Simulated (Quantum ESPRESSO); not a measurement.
# ScS (Fm-3m): potentials for phonons

Wanted: the same phonon run on ScS (Fm-3m) at several levels.

Method: DFT LDA, scalar-relativistic, plane waves, PseudoDojo norm-conserving pseudopotentials, in Quantum ESPRESSO 7.5.

The database entry behind the starting cell differs from later determinations by our own check (about 0.5 % short, Sc-poor sample), so it need not match the best structure at ambient conditions.

## 1. The structure

The structure is cubic, space group Fm-3m (No. 225). The conventional cell has a = 5.166 Å, b = 5.166 Å, c = 5.166 Å, α = 90.00°, β = 90.00°, γ = 90.00°. Sc has 6 S at 2.58 Å nearest. Nearest to S lie 6 Sc at 2.58 Å. Farther neighbours and most contacts between anions are not listed.

## 2. A first look

A cheap run with smearing and empty bands tells whether the crystal has a gap, which decides between fixed occupations and smearing later on.

File probe.in:

```
 &control
    calculation='scf',
    prefix='x',
    outdir='./tmp',
    pseudo_dir='./pseudo',
    tprnfor=.true.,
    tstress=.true.,
    verbosity='high',
 /
 &system
    ibrav=0,
    nat=2,
    ntyp=2,
    ecutwfc=70.0,
    occupations='smearing',
    smearing='gaussian',
    degauss=0.01,
 /
 &electrons
    conv_thr=1.0d-07,
    mixing_beta=0.7,
    electron_maxstep=100,
 /
ATOMIC_SPECIES
 Sc     44.9559  Sc.upf
 S      32.0600  S.upf
CELL_PARAMETERS angstrom
     0.000000000    2.583000000    2.583000000
     2.583000000    0.000000000    2.583000000
     2.583000000    2.583000000    0.000000000
ATOMIC_POSITIONS crystal
 Sc     0.500000000   0.500000000   0.500000000
 S      0.000000000   0.000000000   0.000000000
K_POINTS automatic
 6 6 6 0 0 0
```

Run with:

```sh
$ OMP_NUM_THREADS=1 mpirun -n 4 pw.x -nk 4 -in probe.in > probe.out
```

The log of the run:

```text
[banners, grids, parts of the stress and lines that vanish by symmetry left out]
Program PWSCF v.7.5
     Message from routine setup:
     using ibrav=0 with symmetry is DISCOURAGED, use correct ibrav instead
[...]
kinetic-energy cutoff     =      70.0000  Ry
     charge density cutoff     =     280.0000  Ry
     scf convergence threshold =      1.0E-07
[...]
Exchange-correlation= SLA  PW   NOGX NOGC
                           (   1   4   0   0   0   0   0)
[...]
48 Sym. Ops., with inversion, found
[...]
(     0          1          0      )
                  (     0          0          1      )
[...]
( -0.0000000  1.0000000  0.0000000 )
                  ( -0.0000000  0.0000000  1.0000000 )
[...]
(     1          0         -1      )
                  (     0          0         -1      )
[...]
(  0.0000000 -1.0000000 -0.0000000 )
[...]
(    -1          1          0      )
                  (     0          1         -1      )
[...]
( -1.0000000  0.0000000 -0.0000000 )
                  ( -0.0000000  1.0000000 -0.0000000 )
[...]
number of k points=    16  Gaussian smearing, width (Ry)=  0.0100
[...]
End of self-consistent calculation
[...]
the Fermi energy is    12.1810 ev
!    total energy              =    -119.14983238 Ry
[...]
convergence has been achieved in   6 iterations
[...]
atom    1 type  1   force =     0.00000000    0.00000000   -0.00000000
     atom    2 type  2   force =    -0.00000000   -0.00000000    0.00000000
[...]
Total force =     0.000000     Total SCF correction =     0.000000
[...]
total   stress  (Ry/bohr**3)                   (kbar)     P=      -46.28
[...]
XML data file, charge density, pseudopotentials, collected wavefunctions

   JOB DONE.
```

Run time: 2.7 s. Hardware: 4 MPI ranks of Arm Neoverse V1, shared host.

This step gave:

```
volume per atom   : 17.23 Å³
pressure          : -4.628 GPa
gap on the k-mesh : 0 eV
```

No gap opens on this mesh, so smearing is kept; the start stands at -4.6 GPa.

## 3. Relaxing the cell and atoms

Frequencies change by per cents with a per cent of volume, so the structure is first brought to rest at this level of theory.

File relax.in:

```
 &control
    calculation='vc-relax',
    prefix='x',
    outdir='./tmp',
    pseudo_dir='./pseudo',
    tprnfor=.true.,
    tstress=.true.,
    forc_conv_thr=2.0d-05,
    etot_conv_thr=1.0d-07,
    nstep=40,
 /
 &system
    ibrav=0,
    nat=2,
    ntyp=2,
    ecutwfc=70.0,
    occupations='smearing',
    smearing='mv',
    degauss=0.02,
 /
 &electrons
    conv_thr=1.0d-11,
    mixing_beta=0.7,
    electron_maxstep=100,
 /
 &ions
 /
 &cell
    press_conv_thr=0.2,
 /
ATOMIC_SPECIES
 Sc     44.9559  Sc.upf
 S      32.0600  S.upf
CELL_PARAMETERS angstrom
     0.000000000    2.583000000    2.583000000
     2.583000000    0.000000000    2.583000000
     2.583000000    2.583000000    0.000000000
ATOMIC_POSITIONS crystal
 Sc     0.500000000   0.500000000   0.500000000
 S      0.000000000   0.000000000   0.000000000
K_POINTS automatic
 10 10 10 0 0 0
```

Run with:

```sh
$ OMP_NUM_THREADS=1 mpirun -n 4 pw.x -nk 4 -in relax.in > relax.out
```

The log of the run:

```text
[banners, grids, parts of the stress and lines that vanish by symmetry left out]
[banner, memory and clock lines left out]
Program PWSCF v.7.5

[...]
kinetic-energy cutoff     =      70.0000  Ry
     charge density cutoff     =     280.0000  Ry
     scf convergence threshold =      1.0E-11
[...]
energy convergence thresh.=      1.0E-07
     force convergence thresh. =      2.0E-05
     press convergence thresh. =      2.0E-01
     Exchange-correlation= SLA  PW   NOGX NOGC
                           (   1   4   0   0   0   0   0)
[...]
48 Sym. Ops., with inversion, found
[...]
number of k points=    47  Marzari-Vanderbilt smearing, width (Ry)=  0.0200
[...]
End of self-consistent calculation
[...]
the Fermi energy is    12.2148 ev
!    total energy              =    -119.14862527 Ry
[...]
convergence has been achieved in  10 iterations
[...]
atom    1 type  1   force =     0.00000000    0.00000000   -0.00000000
     atom    2 type  2   force =    -0.00000000    0.00000000   -0.00000000
     Total force =     0.000000     Total SCF correction =     0.000000
[...]
total   stress  (Ry/bohr**3)                   (kbar)     P=      -46.01
[...]
number of bfgs steps    =   0
[...]
CELL_PARAMETERS (angstrom)
[...]
ATOMIC_POSITIONS (crystal)
Sc               0.5000000000        0.5000000000        0.5000000000
S                0.0000000000       -0.0000000000        0.0000000000
[...]
New effective cutoffs (rho, wfc):  284.04   71.10
[...]
End of self-consistent calculation
[...]
the Fermi energy is    12.5438 ev
!    total energy              =    -119.14986335 Ry
[...]
convergence has been achieved in   7 iterations
[...]
atom    1 type  1   force =    -0.00000000   -0.00000000    0.00000000
     atom    2 type  2   force =     0.00000000    0.00000000    0.00000000
     Total force =     0.000000     Total SCF correction =     0.000000
[...]
total   stress  (Ry/bohr**3)                   (kbar)     P=      -20.76
[...]
number of bfgs steps    =   1
[...]
CELL_PARAMETERS (angstrom)
[...]
ATOMIC_POSITIONS (crystal)
Sc               0.5000000000        0.5000000000        0.5000000000
S                0.0000000000       -0.0000000000        0.0000000000
[...]
New effective cutoffs (rho, wfc):  287.65   72.00
[...]
End of self-consistent calculation
[...]
the Fermi energy is    12.8126 ev
!    total energy              =    -119.15014925 Ry
[...]
convergence has been achieved in   9 iterations
[...]
atom    1 type  1   force =    -0.00000000    0.00000000    0.00000000
     atom    2 type  2   force =     0.00000000    0.00000000    0.00000000
     Total force =     0.000000     Total SCF correction =     0.000000
[...]
total   stress  (Ry/bohr**3)                   (kbar)     P=        1.41
[...]
number of bfgs steps    =   2
[...]
CELL_PARAMETERS (angstrom)
[...]
ATOMIC_POSITIONS (crystal)
[...]
New effective cutoffs (rho, wfc):  287.42   71.94
[...]
End of self-consistent calculation
[...]
the Fermi energy is    12.7956 ev
!    total energy              =    -119.15015048 Ry
[...]
convergence has been achieved in   7 iterations
[...]
atom    1 type  1   force =     0.00000000    0.00000000   -0.00000000
     atom    2 type  2   force =     0.00000000    0.00000000   -0.00000000
     Total force =     0.000000     Total SCF correction =     0.000000
[...]
total   stress  (Ry/bohr**3)                   (kbar)     P=       -0.04
[...]
number of bfgs steps    =   3
[...]
small trust_radius: resetting bfgs history
[...]
CELL_PARAMETERS (angstrom)
[...]
ATOMIC_POSITIONS (crystal)
[...]
New effective cutoffs (rho, wfc):  287.43   71.95
[...]
End of self-consistent calculation
[...]
the Fermi energy is    12.7959 ev
!    total energy              =    -119.15015048 Ry
[...]
convergence has been achieved in   3 iterations
[...]
atom    1 type  1   force =    -0.00000000   -0.00000000    0.00000000
     atom    2 type  2   force =    -0.00000000    0.00000000    0.00000000
     Total force =     0.000000     Total SCF correction =     0.000000
[...]
total   stress  (Ry/bohr**3)                   (kbar)     P=       -0.02
[...]
bfgs converged in   5 scf cycles and   4 bfgs steps
[...]
End of BFGS Geometry Optimization
     Final enthalpy           =    -119.1501504819 Ry
     File ./tmp/x.bfgs deleted, as requested
[...]
CELL_PARAMETERS (angstrom)
[...]
ATOMIC_POSITIONS (crystal)
Sc               0.5000000000        0.5000000000        0.5000000000
S                0.0000000000       -0.0000000000        0.0000000000
[...]
Final scf calculation at the relaxed structure.
[...]
kinetic-energy cutoff     =      70.0000  Ry
     charge density cutoff     =     280.0000  Ry
     scf convergence threshold =      1.0E-13
[...]
press convergence thresh. =      2.0E-01
     Exchange-correlation= SLA  PW   NOGX NOGC
                           (   1   4   0   0   0   0   0)
[...]
48 Sym. Ops., with inversion, found
[...]
number of k points=    47  Marzari-Vanderbilt smearing, width (Ry)=  0.0200
[...]
c_bands:  1 eigenvalues not converged
     c_bands:  1 eigenvalues not converged
     c_bands:  1 eigenvalues not converged
     c_bands:  2 eigenvalues not converged
[...]
End of self-consistent calculation
[...]
the Fermi energy is    12.7962 ev
!    total energy              =    -119.15001165 Ry
[...]
convergence has been achieved in  11 iterations
[...]
atom    1 type  1   force =    -0.00000000    0.00000000   -0.00000000
     atom    2 type  2   force =     0.00000000    0.00000000    0.00000000
     Total force =     0.000000     Total SCF correction =     0.000000
[...]
total   stress  (Ry/bohr**3)                   (kbar)     P=       -1.05
[...]
XML data file, charge density, pseudopotentials, collected wavefunctions
```

Elapsed: 38 s, on 4 MPI ranks.

The steps of the relaxation:

```
step  energy less that of the first step (eV)  largest force (eV/Å)  pressure (GPa)  volume (Å³)
   1                                   0.0000                0.0000           -4.60        34.47
   2                                  -0.0168                0.0000           -2.08        33.66
   3                                  -0.0207                0.0000            0.14        33.03
   4                                  -0.0208                0.0000            0.00        33.07
   5                                  -0.0208                0.0000            0.00        33.07
   6                                  -0.0189                0.0000           -0.11        33.07
```

```
conventional cell, symmetrised  before  after  change
                         a (Å)   5.166  5.095  -1.4 %
                         b (Å)   5.166  5.095  -1.4 %
                         c (Å)   5.166  5.095  -1.4 %
              volume (Å³/atom)   17.23  16.54  -4.0 %
```

The relaxed structure:

```cif
data_structure
_symmetry_space_group_name_H-M 'P 1'
_symmetry_Int_Tables_number 1
_cell_length_a 3.6029
_cell_length_b 3.6029
_cell_length_c 3.6029
_cell_angle_alpha 60.000
_cell_angle_beta 60.000
_cell_angle_gamma 60.000
_cell_volume 33.07
loop_
_atom_site_label
_atom_site_type_symbol
_atom_site_fract_x
_atom_site_fract_y
_atom_site_fract_z
_atom_site_occupancy
Sc1 Sc 0.50000 0.50000 0.50000 1
S2 S 0.00000 0.00000 0.00000 1
```

The last row of the table of steps is pw.x's closing run on a basis chosen anew for the final cell, so its energy can jump.

This step gave:

- volume per atom: 16.54 Å³
- pressure: -0.1050 GPa

The volume changes by -4.0 % from the cell with which this run began.

## 4. Relaxing the cell and atoms

A variable-cell run keeps the plane waves of its start, so its end shows a stress on a fresh basis; a second run from that cell removes it.

relax.in: that of step 3 with these lines changed.

```diff
@@ -34,5 +34,5 @@
 CELL_PARAMETERS angstrom
-     0.000000000    2.583000000    2.583000000
-     2.583000000    0.000000000    2.583000000
-     2.583000000    2.583000000    0.000000000
+     0.000000000    2.547653418    2.547653418
+     2.547653418    0.000000000    2.547653418
+     2.547653418    2.547653418    0.000000000
 ATOMIC_POSITIONS crystal
```

The log of the run:

```text
[banners, grids, parts of the stress and lines that vanish by symmetry left out]
[banner, memory and clock lines left out]
Program PWSCF v.7.5

[...]
kinetic-energy cutoff     =      70.0000  Ry
     charge density cutoff     =     280.0000  Ry
     scf convergence threshold =      1.0E-11
[...]
energy convergence thresh.=      1.0E-07
     force convergence thresh. =      2.0E-05
     press convergence thresh. =      2.0E-01
     Exchange-correlation= SLA  PW   NOGX NOGC
                           (   1   4   0   0   0   0   0)
[...]
48 Sym. Ops., with inversion, found
[...]
number of k points=    47  Marzari-Vanderbilt smearing, width (Ry)=  0.0200
[...]
End of self-consistent calculation
[...]
the Fermi energy is    12.7962 ev
!    total energy              =    -119.15001165 Ry
[...]
press convergence thresh. =      2.0E-01
     Exchange-correlation= SLA  PW   NOGX NOGC
                           (   1   4   0   0   0   0   0)
[...]
48 Sym. Ops., with inversion, found
[...]
number of k points=    47  Marzari-Vanderbilt smearing, width (Ry)=  0.0200
[...]
c_bands:  1 eigenvalues not converged
     c_bands:  1 eigenvalues not converged
     c_bands:  1 eigenvalues not converged
[...]
End of self-consistent calculation
[...]
the Fermi energy is    12.8085 ev
!    total energy              =    -119.15000949 Ry
[...]
convergence has been achieved in  11 iterations
[...]
atom    1 type  1   force =     0.00000000    0.00000000    0.00000000
     atom    2 type  2   force =     0.00000000    0.00000000    0.00000000
     Total force =     0.000000     Total SCF correction =     0.000000
[...]
total   stress  (Ry/bohr**3)                   (kbar)     P=       -0.02
[...]
XML data file, charge density, pseudopotentials, collected wavefunctions
```

Wall time 26 s (4 MPI ranks); 1.7 min of CPU time.

Little changed from the start: no atom moved by 0.005 Å and no cell edge by 0.1 %.

Read from the output:

```
volume per atom : 16.52 Å³
pressure        : -0.002 GPa
```

## 5. Ground state

The response is built on this ground state, so it is converged far tighter than an energy would need. Smearing stays on, as the first look found no gap above 0.3 eV.

File scf.in:

```
 &control
    calculation='scf',
    prefix='x',
    outdir='./tmp',
    pseudo_dir='./pseudo',
    tprnfor=.true.,
    tstress=.true.,
 /
 &system
    ibrav=0,
    nat=2,
    ntyp=2,
    ecutwfc=70.0,
    occupations='smearing',
    smearing='mv',
    degauss=0.02,
 /
 &electrons
    conv_thr=1.0d-12,
    mixing_beta=0.7,
    electron_maxstep=100,
 /
ATOMIC_SPECIES
 Sc     44.9559  Sc.upf
 S      32.0600  S.upf
CELL_PARAMETERS angstrom
     0.000000000    2.546922539    2.546922539
     2.546922539    0.000000000    2.546922539
     2.546922539    2.546922539    0.000000000
ATOMIC_POSITIONS crystal
 Sc     0.500000000   0.500000000   0.500000000
 S      0.000000000   0.000000000   0.000000000
K_POINTS automatic
 10 10 10 0 0 0
```

Run with:

```sh
$ OMP_NUM_THREADS=1 mpirun -n 4 pw.x -nk 4 -in scf.in > scf.out
```

The log of the run:

```text
[banners, grids, parts of the stress and lines that vanish by symmetry left out]
[banner, memory and clock lines left out]
Program PWSCF v.7.5

[...]
kinetic-energy cutoff     =      70.0000  Ry
     charge density cutoff     =     280.0000  Ry
     scf convergence threshold =      1.0E-12
[...]
Exchange-correlation= SLA  PW   NOGX NOGC
                           (   1   4   0   0   0   0   0)
[...]
48 Sym. Ops., with inversion, found
[...]
number of k points=    47  Marzari-Vanderbilt smearing, width (Ry)=  0.0200
[...]
End of self-consistent calculation
[...]
the Fermi energy is    12.8085 ev
!    total energy              =    -119.15000949 Ry
[...]
convergence has been achieved in  10 iterations
[...]
atom    1 type  1   force =     0.00000000    0.00000000    0.00000000
     atom    2 type  2   force =     0.00000000   -0.00000000   -0.00000000
     Total force =     0.000000     Total SCF correction =     0.000000
[...]
total   stress  (Ry/bohr**3)                   (kbar)     P=       -0.02
[...]
XML data file, charge density, pseudopotentials, collected wavefunctions
```

The job ended after 8.4 s (4 MPI ranks; 33 s of CPU time).

The cell stands at -0.002 GPa, close enough for phonons.

[end of part 1 of 2]

[Host names and launcher messages were left out of these logs when they were recorded.]

[Logs are printed without paths, hosts, clocks, repeated set-up lines and the standing remarks that a program may print on its own settings, such as how far it seeks lower states.]

[Hosts, paths, dates, database ids (printed as entryN), source tags and the programs' standing remarks are cut or masked in the printed files.]
